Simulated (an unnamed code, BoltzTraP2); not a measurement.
**Carriers in TlNO2**

Wanted: the gap, valleys, effective masses and constant-relaxation-time transport of TlNO2.

Calculated with the unnamed code; DFT PBEsol, scalar-relativistic, plane waves, PAW.

## 1. Starting point

Symmetry: P1, No. 1, triclinic system. The conventional cell has a = 3.841 Å, b = 4.292 Å, c = 4.655 Å, α = 80.50°, β = 85.24°, γ = 87.68°. Nearest to Tl lie 4 O at 2.95 to 3.02 Å. N has 2 O at 1.27 Å nearest. O has 1 N at 1.27 Å nearest. O has 1 N at 1.27 Å nearest. Farther neighbours and most contacts between anions are not listed.

As a file:

```cif
data_structure
_symmetry_space_group_name_H-M 'P 1'
_symmetry_Int_Tables_number 1
_cell_length_a 3.8407
_cell_length_b 4.2925
_cell_length_c 4.6545
_cell_angle_alpha 80.499
_cell_angle_beta 85.241
_cell_angle_gamma 87.676
_cell_volume 75.39
loop_
_atom_site_label
_atom_site_type_symbol
_atom_site_fract_x
_atom_site_fract_y
_atom_site_fract_z
_atom_site_occupancy
Tl1 Tl 0.98448 0.97822 0.02812 1
N2 N 0.47794 0.43238 0.56864 1
O3 O 0.39271 0.41431 0.31328 1
O4 O 0.64487 0.67509 0.58996 1
```

## 2. A first look on a coarse mesh

A coarse mesh with broad smearing shows cheaply whether there is a gap and how far the cell is from rest. The later settings follow from it.

The input, input.yaml:

```yaml
crystal:
  lattice:
    - [3.840657, 0.0, 0.0]
    - [0.17404, 4.288925, 0.0]
    - [0.386197, 0.753287, 4.57689]
  atoms:
    - { symbol: Tl, position: [0.984483, 0.978217, 0.028119] }
    - { symbol: "N", position: [0.477942, 0.432384, 0.568638] }
    - { symbol: O, position: [0.392706, 0.414313, 0.313279] }
    - { symbol: O, position: [0.644871, 0.675085, 0.589963] }
kpoints:
  mp_grid: { grid: [6, 4, 4] }
hamiltonian:
  xc: pbesol
scf:
  occupations: { method: gaussian, width: 0.1 }
output:
  forces: true
  stress: true
  eigenvalues: true
```

Run with:

```
dft run input.yaml --threads 2 --pin off --max-ram 5120MiB --backend cpu --events-out ev --progress --plain --runs-dir out
```

Numbers of over 12 decimals in the logs are rounded to 6 here.

What it wrote:

```text
Engine: dft, x86_64-unknown-linux-gnu
Pseudopotentials: kind: paw
Pseudopotential: Tl, paw, valence charge 13, recommended cutoff 420 eV (normal), Tl.paw
Pseudopotential: N, paw, valence charge 5, recommended cutoff 420 eV (normal), N.paw
Pseudopotential: O, paw, valence charge 6, recommended cutoff 420 eV (normal), O.paw
Functional definition: PBEsol
  exchange = pbesol_x
  correlation = pbesol_c
Crystal: 4 atoms, lattice volume = 75.392 Å³
Basis set: ecut = 420 eV, 1487 PW (Γ), exchange–correlation on 54×60×64 points (8 copies of the dense FFT grid, shifted against one another)
Bands: 19, of which v1, the nominal top of the filled ones, is band 15 counted from 1 (14 counted from 0)
Symmetry: 1 space group operations
Space group: P1 (ITA 1), of the structure as read, at distance tolerance 4.2e-5 Å
k-points: 52 of 96 (time reversal used)
Non-local potential: Tl, projectors of the file, l = 0: 2, l = 1: 2, l = 2: 2, l = 3: 1
Non-local potential: N, projectors of the file, l = 0: 2, l = 1: 2, l = 2: 1
Non-local potential: O, projectors of the file, l = 0: 2, l = 1: 2, l = 2: 1
PAW form: soft (Blöchl's): semilocal exchange-correlation on the pseudo side does not see the compensation charge
PAW frozen core: Tl, regenerated for the run's functional, and the local potential with it (the file was generated under x = pbe(κ = 0.804, μ = 0.219515), c = pbe(β = 0.066725))
PAW frozen core: N, regenerated for the run's functional, and the local potential with it (the file was generated under x = pbe(κ = 0.804, μ = 0.219515), c = pbe(β = 0.066725))
PAW frozen core: O, regenerated for the run's functional, and the local potential with it (the file was generated under x = pbe(κ = 0.804, μ = 0.219515), c = pbe(β = 0.066725))
PAW one-centre angular grid: Tl, 590 points (default); XC on 64 Gauss nodes
PAW one-centre angular grid: N, 110 points (default); XC on 64 Gauss nodes
PAW one-centre angular grid: O, 110 points (default); XC on 64 Gauss nodes
Initial density: superposition of atomic densities (neutral atoms: chi_scale 0, normalization atom), corrected by the library's trained network
Initial wavefunctions: pseudopotential atomic-orbital guess
Functional: x = pbesol(κ = 0.804, μ = 0.123457), c = pbesol(β = 0.046)
SCF iter   1: F=—  HF=-12792.401896 eV  |F-HF|=—  |Δ(HF+E_count)|=         —  Δρ=1.00e-2  dr2=7.27e-2  ethr=1.77e-3  ⟨swp⟩=6.0  Hψ=4586  notcnv=0
preconditioner: auto → Resta (q_TF=auto, 2.340 Å⁻¹)  ε∞=4.7  [insulator: Δε(μ)=1.640 eV  Ē_g=11.826 eV  σ=0.100 eV  W_gap=1.00  n_scr=18 (ndim 8)  ℏωp=22.6 eV  f_vac=0.065  D(μ)=0.00/eV (n_scr^D=0)  ε∞_Penn≈4.7]
SCF iter   2: F=—  HF=-12792.384268 eV  |F-HF|=—  |Δ(HF+E_count)|=   1.76e-2  Δρ=2.43e-3  dr2=4.80e-3  ethr=2.42e-4  ⟨swp⟩=2.8  Hψ=2219  notcnv=0
SCF iter   3: F=—  HF=-12792.383973 eV  |F-HF|=—  |Δ(HF+E_count)|=   2.96e-4  Δρ=1.24e-3  dr2=1.13e-3  ethr=1.60e-5  ⟨swp⟩=2.0  Hψ=1741  notcnv=0
SCF iter   4: F=—  HF=-12792.384033 eV  |F-HF|=—  |Δ(HF+E_count)|=   6.04e-5  Δρ=6.37e-4  dr2=2.73e-4  ethr=3.77e-6  ⟨swp⟩=2.0  Hψ=1576  notcnv=0
SCF iter   5: F=—  HF=-12792.384127 eV  |F-HF|=—  |Δ(HF+E_count)|=   9.42e-5  Δρ=3.68e-4  dr2=9.31e-5  ethr=9.10e-7  ⟨swp⟩=2.0  Hψ=1734  notcnv=0
SCF iter   6: F=—  HF=-12792.384164 eV  |F-HF|=—  |Δ(HF+E_count)|=   3.63e-5  Δρ=1.18e-4  dr2=7.89e-6  ethr=3.10e-7  ⟨swp⟩=2.0  Hψ=1415  notcnv=0
SCF iter   7: F=—  HF=-12792.384170 eV  |F-HF|=—  |Δ(HF+E_count)|=   6.75e-6  Δρ=3.07e-5  dr2=5.91e-7  ethr=2.63e-8  ⟨swp⟩=2.0  Hψ=1681  notcnv=0
SCF iter   8: F=-12792.384171 eV  HF=-12792.384171 eV  |F-HF|=4.87e-8  |Δ(HF+E_count)|=   1.12e-6  Δρ=5.74e-6  dr2=2.48e-8  ethr=3.33e-10  ⟨swp⟩=6.9  Hψ=4839  notcnv=0
SCF 1 converged in 8 iterations: F = -12792.384171 eV  dr2 = 2.48e-8
  greatest PAW one-centre occupation: 0.968 electrons in one spin orbital (limit 2), on the Tl atom at site 0 (counted from 0), in its partial waves of l = 2
SCF converged after 8 iterations
Free energy (F): -12792.384171 eV
Harris-Foulkes:  -12792.384171 eV  (|F-HF|=4.87e-8)
Internal energy: -12792.384171 eV  (E = F + TS)
E sigma→0 (E₀):  -12792.384171 eV
Fermi energy:    4.707521 eV
--- Per-component energies (eV) ---
  E_band       = -154.215275
  E_kinetic    = 802.914868
  E_local      = -2256.367860  (includes V_loc(G=0)·N_el)
  E_nonlocal   = 463.360564
  E_hartree    = 796.558968
  E_xc         = -429.525672
  E_vxc        = -398.550270  (∫ρ·V_xc dr)
  E_paw        = -10440.761448  (= ΣΔE_a)
  E_vpaw       = -358.695570  (= ΣTr[D̂ρ^β])
  E_aug_tail   = 0.004904  (compensation charges beyond the density's cutoff)
  E_ewald      = -1728.705435
  E_core_change = 0.136940  (= ΣΔE_core)
  E_smearing   = -0.000000  (= −TS)
  E_closure    = -0.000000  (closes the sum)
  Σ components = -12792.384171   (vs F -12792.384171, Δ=0.00e0)
--- Forces (eV/Å), atoms counted from 1 ---
  atom   1  Tl    -0.03401555    -0.07415527     0.13136668
  atom   2  N      0.19004131     0.48440862    -0.69834696
  atom   3  O      0.30538665     0.24800177     0.69473219
  atom   4  O     -0.46140758    -0.65828146    -0.12776588
  max |Σ_I F_I| component: 2.63e-5 eV/Å
--- Stress (GPa, compression-positive) ---
       -3.164502      -1.606995      -0.995474
       -1.606996      -3.434238      -0.467242
       -0.995476      -0.467246      -3.971298
  P = ⅓ Tr σ = -3.5233 GPa (-35.233 kbar)
--- Band table (eV; the first three rows and the last of 52) ---
  k-point 0: bands = [... 11 lower, -0.6189, 1.1661, 2.0182, 3.8221, 6.0833, 8.7914, 9.4100, 10.7453]
  k-point 1: bands = [... 11 lower, -0.5569, 1.1262, 2.3039, 3.4200, 6.0366, 7.7878, 9.5167, 10.7612]
  k-point 2: bands = [... 11 lower, -0.4291, 1.0777, 2.6430, 2.9549, 6.0009, 7.0801, 9.6354, 10.8855]
  k-point 51: bands = [... 11 lower, 0.3358, 1.2691, 2.5433, 2.8175, 5.5613, 7.1014, 7.4770, 8.6321]
```

Run time: 1 s. Hardware: 2 threads of AMD EPYC 9R45, shared host; peak memory 0.44 GiB; 1.9 s of CPU time.

In the SCF lines HF is the Harris–Foulkes energy and dr2 the Hartree energy of the density residual, in eV; the loop may stop once dr2 is under the threshold and the program's other checks hold. Hψ counts applications of the Hamiltonian.

A gap read on the k-mesh alone can miss the band edges.

Numbers from this step:

| Item | Value |
| --- | --- |
| free energy | -12792.3842 eV |
| pressure | -3.523 GPa |
| energy per atom | -3198.0960 eV |
| volume per atom | 18.85 Å³ |
| VBM k | 0, 0.25, 0.25 |
| CBM k | -0.5, -0.5, -0.5 |
| gap on the ground-state mesh | 1.706 eV |
| direct gap on the ground-state mesh | 2.016 eV |

Force by atom:

| atom | x (eV/Å) | y (eV/Å) | z (eV/Å) | size |
| --- | --- | --- | --- | --- |
| Tl1 | -0.034 | -0.074 | 0.131 | 0.155 |
| N2 | 0.190 | 0.484 | -0.698 | 0.871 |
| O3 | 0.305 | 0.248 | 0.695 | 0.798 |
| O4 | -0.461 | -0.658 | -0.128 | 0.814 |

The cell starts stretched (-3.5 GPa), and the mesh shows a gap of 1.71 eV.

## 3. Rough relaxation

The start is far from rest, so a rough relaxation on the coarse mesh comes first.

input.yaml, as its differences from that of step 2:

```diff
@@ -11,3 +11,3 @@
 kpoints:
-  mp_grid: { grid: [6, 4, 4] }
+  mp_grid: { grid: [6, 6, 4] }
 hamiltonian:
@@ -20 +20,6 @@
   eigenvalues: true
+relax:
+  adjacent_minimum: "off"
+  f_tol: 0.05
+  max_steps: 80
+  cell: { stress_tol: 0.5 }
```

What it wrote:

```text
[...]
Crystal: 4 atoms, lattice volume = 75.392 Å³
Basis set: ecut = 420 eV, 1487 PW (Γ), exchange–correlation on 54×60×64 points (8 copies of the dense FFT grid, shifted against one another)
Bands: 19, of which v1, the nominal top of the filled ones, is band 15 counted from 1 (14 counted from 0)
Symmetry: 1 space group operations
[...]
k-points: 76 of 144 (time reversal used)
[...]
SCF iter   1: F=—  HF=-12792.401862 eV  |F-HF|=—  |Δ(HF+E_count)|=         —  Δρ=1.00e-2  dr2=7.26e-2  ethr=1.77e-3  ⟨swp⟩=6.1  Hψ=6710  notcnv=0
[...]
SCF iter   8: F=-12792.384071 eV  HF=-12792.384071 eV  |F-HF|=4.87e-8  |Δ(HF+E_count)|=   1.12e-6  Δρ=5.78e-6  dr2=2.51e-8  ethr=3.33e-10  ⟨swp⟩=6.9  Hψ=7046  notcnv=0
SCF 1 converged in 8 iterations: F = -12792.384071 eV  dr2 = 2.51e-8
[...]
relax step   1: F+E_penalty+E_count = -12792.38407095 eV  Δ(F+E_penalty+E_count) = +0.000e0 eV  max|allowed force component| = 6.983e-1 eV/Å  Δτ_max = 0.0000 Å  P = -3.523 GPa  Ω = 75.392 Å³  (8 SCF iters, dr2 threshold 1.00e-7 eV, accepted)
Crystal: 4 atoms, lattice volume = 68.244 Å³
Basis set: ecut = 420 eV, 1319 PW (Γ), exchange–correlation on 54×60×64 points (8 copies of the dense FFT grid, shifted against one another)
[...]
iter 1 solved again at ethr=5.62e-4 eV; its pass at ethr=3.10e-3 eV (dr2=1.69e-1 eV) is discarded
[...]
SCF iter   8: F=-12792.472535 eV  HF=-12792.472535 eV  |F-HF|=3.71e-7  |Δ(HF+E_count)|=   5.10e-6  Δρ=1.88e-5  dr2=3.00e-7  ethr=1.33e-9  ⟨swp⟩=4.2  Hψ=7210  notcnv=0
SCF 2 converged in 8 iterations: F = -12792.472535 eV  dr2 = 3.00e-7
relax step   2: F+E_penalty+E_count = -12792.47253508 eV  Δ(F+E_penalty+E_count) = -8.846e-2 eV  max|allowed force component| = 4.679e-1 eV/Å  Δτ_max = 0.0816 Å  P = -0.517 GPa  Ω = 68.244 Å³  energy of the carried Pulay correction = +2.275e-2 eV  (8 SCF iters, dr2 threshold 4.00e-7 eV, accepted)
Crystal: 4 atoms, lattice volume = 68.330 Å³
Basis set: ecut = 420 eV, 1317 PW (Γ), exchange–correlation on 54×60×64 points (8 copies of the dense FFT grid, shifted against one another)
[...]
SCF iter   8: F=-12792.480153 eV  HF=-12792.480153 eV  |F-HF|=1.84e-8  |Δ(HF+E_count)|=   3.76e-8  Δρ=7.02e-6  dr2=3.62e-8  ethr=1.33e-9  ⟨swp⟩=5.6  Hψ=6565  notcnv=0
SCF 3 converged in 8 iterations: F = -12792.480153 eV  dr2 = 3.62e-8
relax step   3: F+E_penalty+E_count = -12792.48015257 eV  Δ(F+E_penalty+E_count) = -7.617e-3 eV  max|allowed force component| = 2.769e-1 eV/Å  Δτ_max = 0.0356 Å  P = -0.336 GPa  Ω = 68.330 Å³  energy of the carried Pulay correction = +2.246e-2 eV  (8 SCF iters, dr2 threshold 4.00e-7 eV, accepted)
[... from here on, the SCF cycles and remarks between the steps are left out ...]
relax step   4: F+E_penalty+E_count = -12792.48892459 eV  Δ(F+E_penalty+E_count) = -8.772e-3 eV  max|allowed force component| = 2.407e-1 eV/Å  Δτ_max = 0.0571 Å  P = -0.290 GPa  Ω = 68.344 Å³  energy of the carried Pulay correction = +2.242e-2 eV  (7 SCF iters, dr2 threshold 4.00e-7 eV, accepted)
relax step   5: F+E_penalty+E_count = -12792.49833795 eV  Δ(F+E_penalty+E_count) = -9.413e-3 eV  max|allowed force component| = 5.139e-1 eV/Å  Δτ_max = 0.0871 Å  P = -0.847 GPa  Ω = 67.698 Å³  energy of the carried Pulay correction = +2.458e-2 eV  (8 SCF iters, dr2 threshold 4.00e-7 eV, accepted)
relax step   6: F+E_penalty+E_count = -12792.50396251 eV  Δ(F+E_penalty+E_count) = -5.625e-3 eV  max|allowed force component| = 1.036e-1 eV/Å  Δτ_max = 0.0493 Å  P = +0.097 GPa  Ω = 68.103 Å³  energy of the carried Pulay correction = +2.322e-2 eV  (8 SCF iters, dr2 threshold 4.00e-7 eV, accepted)
relax step   7: F+E_penalty+E_count = -12792.50578804 eV  Δ(F+E_penalty+E_count) = -1.826e-3 eV  max|allowed force component| = 1.235e-1 eV/Å  Δτ_max = 0.0222 Å  P = +0.117 GPa  Ω = 68.105 Å³  energy of the carried Pulay correction = +2.321e-2 eV  (6 SCF iters, dr2 threshold 4.00e-7 eV, accepted)
relax step   8: F+E_penalty+E_count = -12792.49892777 eV  Δ(F+E_penalty+E_count) = +6.860e-3 eV  max|allowed force component| = 1.125e0 eV/Å  Δτ_max = 0.1951 Å  P = -1.605 GPa  Ω = 67.170 Å³  energy of the carried Pulay correction = +2.636e-2 eV  (8 SCF iters, dr2 threshold 4.00e-7 eV, rejected (line search))
relax step   9: F+E_penalty+E_count = -12792.51203080 eV  Δ(F+E_penalty+E_count) = -6.243e-3 eV  max|allowed force component| = 2.313e-1 eV/Å  Δτ_max = 0.0940 Å  P = +0.370 GPa  Ω = 67.810 Å³  energy of the carried Pulay correction = +2.420e-2 eV  (10 SCF iters, accepted)
relax step  10: F+E_penalty+E_count = -12792.51530715 eV  Δ(F+E_penalty+E_count) = -3.276e-3 eV  max|allowed force component| = 2.715e-1 eV/Å  Δτ_max = 0.0967 Å  P = -0.339 GPa  Ω = 68.062 Å³  energy of the carried Pulay correction = +2.336e-2 eV  (8 SCF iters, dr2 threshold 4.00e-7 eV, accepted)
relax step  11: F+E_penalty+E_count = -12792.51540119 eV  Δ(F+E_penalty+E_count) = -9.405e-5 eV  max|allowed force component| = 1.921e-1 eV/Å  Δτ_max = 0.0325 Å  P = -0.364 GPa  Ω = 68.738 Å³  energy of the carried Pulay correction = +2.110e-2 eV  (7 SCF iters, dr2 threshold 4.00e-7 eV, accepted)
relax step  12: F+E_penalty+E_count = -12792.51225354 eV  Δ(F+E_penalty+E_count) = +3.148e-3 eV  max|allowed force component| = 1.334e-1 eV/Å  Δτ_max = 0.0844 Å  P = -0.125 GPa  Ω = 69.547 Å³  energy of the carried Pulay correction = +1.843e-2 eV  (8 SCF iters, dr2 threshold 4.00e-7 eV, rejected (line search))
relax step  13: F+E_penalty+E_count = -12792.51676779 eV  Δ(F+E_penalty+E_count) = -1.367e-3 eV  max|allowed force component| = 2.715e-2 eV/Å  Δτ_max = 0.0422 Å  P = -0.037 GPa  Ω = 68.911 Å³  energy of the carried Pulay correction = +2.053e-2 eV  (9 SCF iters, accepted)
Basis set: ecut = 420 eV, 1359 PW (Γ), exchange–correlation on 48×60×64 points (8 copies of the dense FFT grid, shifted against one another)
[...]
SCF iter   6: F=-12792.509100 eV  HF=-12792.509100 eV  |F-HF|=1.21e-9  |Δ(HF+E_count)|=   3.36e-9  Δρ=1.63e-6  dr2=9.98e-10  ethr=1.33e-11  ⟨swp⟩=4.3  Hψ=5181  notcnv=0
SCF 14 converged in 6 iterations: F = -12792.509100 eV  dr2 = 9.98e-10
relax step  14: F+E_penalty+E_count = -12792.50909977 eV  Δ(F+E_penalty+E_count) = +7.668e-3 eV  max|allowed force component| = 2.892e-2 eV/Å  Δτ_max = 0.0000 Å  P = -0.239 GPa  Ω = 68.911 Å³  stress off target by 4.41e-1 GPa  SCF on the basis re-selected at this cell (its energy is not comparable with the rows above)  (6 SCF iters)
basis re-selected at this cell: Δ(F+E_penalty+E_count) = +7.668e-3 eV, ΔP = -0.202 GPa vs the last step (what re-selecting the basis moved, of the pressure what is left beyond the Pulay correction that the steps carried, after the strain that the cell walked since its last selection, with what the two solves' SCF thresholds leave and, on support functions, any second-order correction that the steps lacked; it is no measure of the basis error at this ecutwfc). The dense FFT grid was sized anew with the basis: this SCF ran on 24×30×32 points, the steps before it on 27×30×32, so part of this shift can come from that change (see relax.cell in the input reference). [rest of the remark cut]
SCF converged after 6 iterations
Free energy (F): -12792.509100 eV
[...]
Internal energy: -12792.509100 eV  (E = F + TS)
E sigma→0 (E₀):  -12792.509100 eV
Fermi energy:    5.345019 eV
[...]
--- Forces (eV/Å), atoms counted from 1 ---
  atom   1  Tl    -0.00112236    -0.00938290     0.01053831
  atom   2  N      0.01202163    -0.01315403     0.02151545
  atom   3  O      0.00542065     0.02891603    -0.00380367
  atom   4  O     -0.01631763    -0.00637686    -0.02825742
  max |Σ_I F_I| component: 7.33e-6 eV/Å
--- Stress (GPa, compression-positive) ---
       -0.352114      -0.009220      -0.108504
       -0.009220      -0.077370      -0.076755
       -0.108505      -0.076756      -0.286074
  P = ⅓ Tr σ = -0.2385 GPa (-2.385 kbar)
--- Band table (eV; the first three rows and the last of 76) ---
  k-point 0: bands = [... 11 lower, 0.1320, 2.2241, 2.3721, 4.6147, 7.1976, 9.6465, 10.6734, 11.9068]
  k-point 1: bands = [... 11 lower, 0.1626, 2.1866, 2.8509, 4.0287, 7.1852, 8.9573, 10.3957, 12.6484]
  k-point 2: bands = [... 11 lower, 0.3377, 2.1356, 3.2747, 3.4807, 7.1812, 8.1926, 10.4926, 12.9187]
  k-point 75: bands = [... 11 lower, 1.2789, 1.6404, 3.0942, 3.5845, 5.9000, 7.6761, 9.6359, 10.4067]
--- Relaxed structure (13 steps of the walk, 11 accepted, 1 SCFs on fresh bases) ---
  F+E_penalty+E_count = -12792.50909977 eV   max|allowed force component| = 2.892e-2 eV/Å   (the final SCF, on the basis selected at the relaxed cell)
  cell:  # Å, volume = 68.9111 Å³
    - [3.484640, 0.027444, -0.067808]
    - [0.188554, 4.437059, 0.038610]
    - [0.274973, 0.826327, 4.460929]
  atoms:
    - { symbol: Tl, position: [0.905073, 0.949540, 0.043460] }
    - { symbol: N, position: [0.531793, 0.435529, 0.562426] }
    - { symbol: O, position: [0.500409, 0.408955, 0.294351] }
    - { symbol: O, position: [0.562727, 0.705976, 0.599762] }
```

Wall time 23 s (2 threads); peak memory 0.51 GiB; 46 s of CPU time.

Step by step:

| step | energy less that of the first step (eV) | largest force component (eV/Å) | pressure (GPa) | volume (Å³) |
| --- | --- | --- | --- | --- |
| 1 | 0.0000 | 0.6983 | -3.52 | 75.39 |
| 2 | -0.0885 | 0.4679 | -0.52 | 68.24 |
| 3 | -0.0961 | 0.2769 | -0.34 | 68.33 |
| 4 | -0.1049 | 0.2407 | -0.29 | 68.34 |
| 5 | -0.1143 | 0.5139 | -0.85 | 67.70 |
| 6 | -0.1199 | 0.1036 | 0.10 | 68.10 |
| 7 | -0.1217 | 0.1235 | 0.12 | 68.11 |
| 8 | -0.1149 | 1.1254 | -1.60 | 67.17 |
| 9 | -0.1280 | 0.2313 | 0.37 | 67.81 |
| 10 | -0.1312 | 0.2715 | -0.34 | 68.06 |
| 11 | -0.1313 | 0.1921 | -0.36 | 68.74 |
| 12 | -0.1282 | 0.1334 | -0.12 | 69.55 |
| 13 | -0.1327 | 0.0272 | -0.04 | 68.91 |
| 14* | -0.1250 | 0.0289 | -0.24 | 68.91 |

Relaxation steps marked * repeat the geometry before them on a plane-wave basis chosen anew for their cell, so energy and pressure can jump there. Relaxation steps 8, 12 were tried and not accepted.

| cell as run | before | after | change |
| --- | --- | --- | --- |
| a (Å) | 3.841 | 3.485 | -9.2 % |
| b (Å) | 4.292 | 4.441 | +3.5 % |
| c (Å) | 4.655 | 4.545 | -2.3 % |
| α (°) | 80.50 | 78.89 | -2.0 % |
| β (°) | 85.24 | 87.55 | +2.7 % |
| γ (°) | 87.68 | 87.13 | -0.6 % |
| volume (Å³/atom) | 18.85 | 17.23 | -8.6 % |

The atoms that moved most (Å, as changes of fractional coordinates times the final cell):

| atom | dx | dy | dz | length |
| --- | --- | --- | --- | --- |
| O3 | 0.369 | -0.036 | -0.092 | 0.382 |
| O4 | -0.278 | 0.143 | 0.050 | 0.316 |
| Tl1 | -0.278 | -0.117 | 0.073 | 0.310 |
| N2 | 0.187 | 0.010 | -0.031 | 0.189 |

The relaxed structure:

```cif
data_structure
_symmetry_space_group_name_H-M 'P 1'
_symmetry_Int_Tables_number 1
_cell_length_a 3.4854
_cell_length_b 4.4412
_cell_length_c 4.5451
_cell_angle_alpha 78.888
_cell_angle_beta 87.546
_cell_angle_gamma 87.126
_cell_volume 68.91
loop_
_atom_site_label
_atom_site_type_symbol
_atom_site_fract_x
_atom_site_fract_y
_atom_site_fract_z
_atom_site_occupancy
Tl1 Tl 0.90507 0.94954 0.04346 1
N2 N 0.53179 0.43553 0.56243 1
O3 O 0.50041 0.40895 0.29435 1
O4 O 0.56273 0.70598 0.59976 1
```

This step gave:

```
free energy                         : -12792.5091 eV
pressure                            : -0.2385 GPa
energy per atom                     : -3198.1273 eV
volume per atom                     : 17.23 Å³
VBM k                               : 0, -0.5, -0.5
gap on the ground-state mesh        : 1.110 eV
direct gap on the ground-state mesh : 1.896 eV
```

The relaxation ends with a largest force component of 0.029 eV/Å and a pressure of -0.24 GPa.

(Continued in part 2 of 4.)

[Launcher and loader lines and one remark on files are left out of these logs.]

[Logs are printed without paths, hosts, clocks, repeated set-up lines and the standing remarks that a program may print on its own settings, such as how far it seeks lower states.]

[Hosts, paths, dates, database ids (printed as entryN), source tags and the programs' standing remarks are cut or masked in the printed files.]
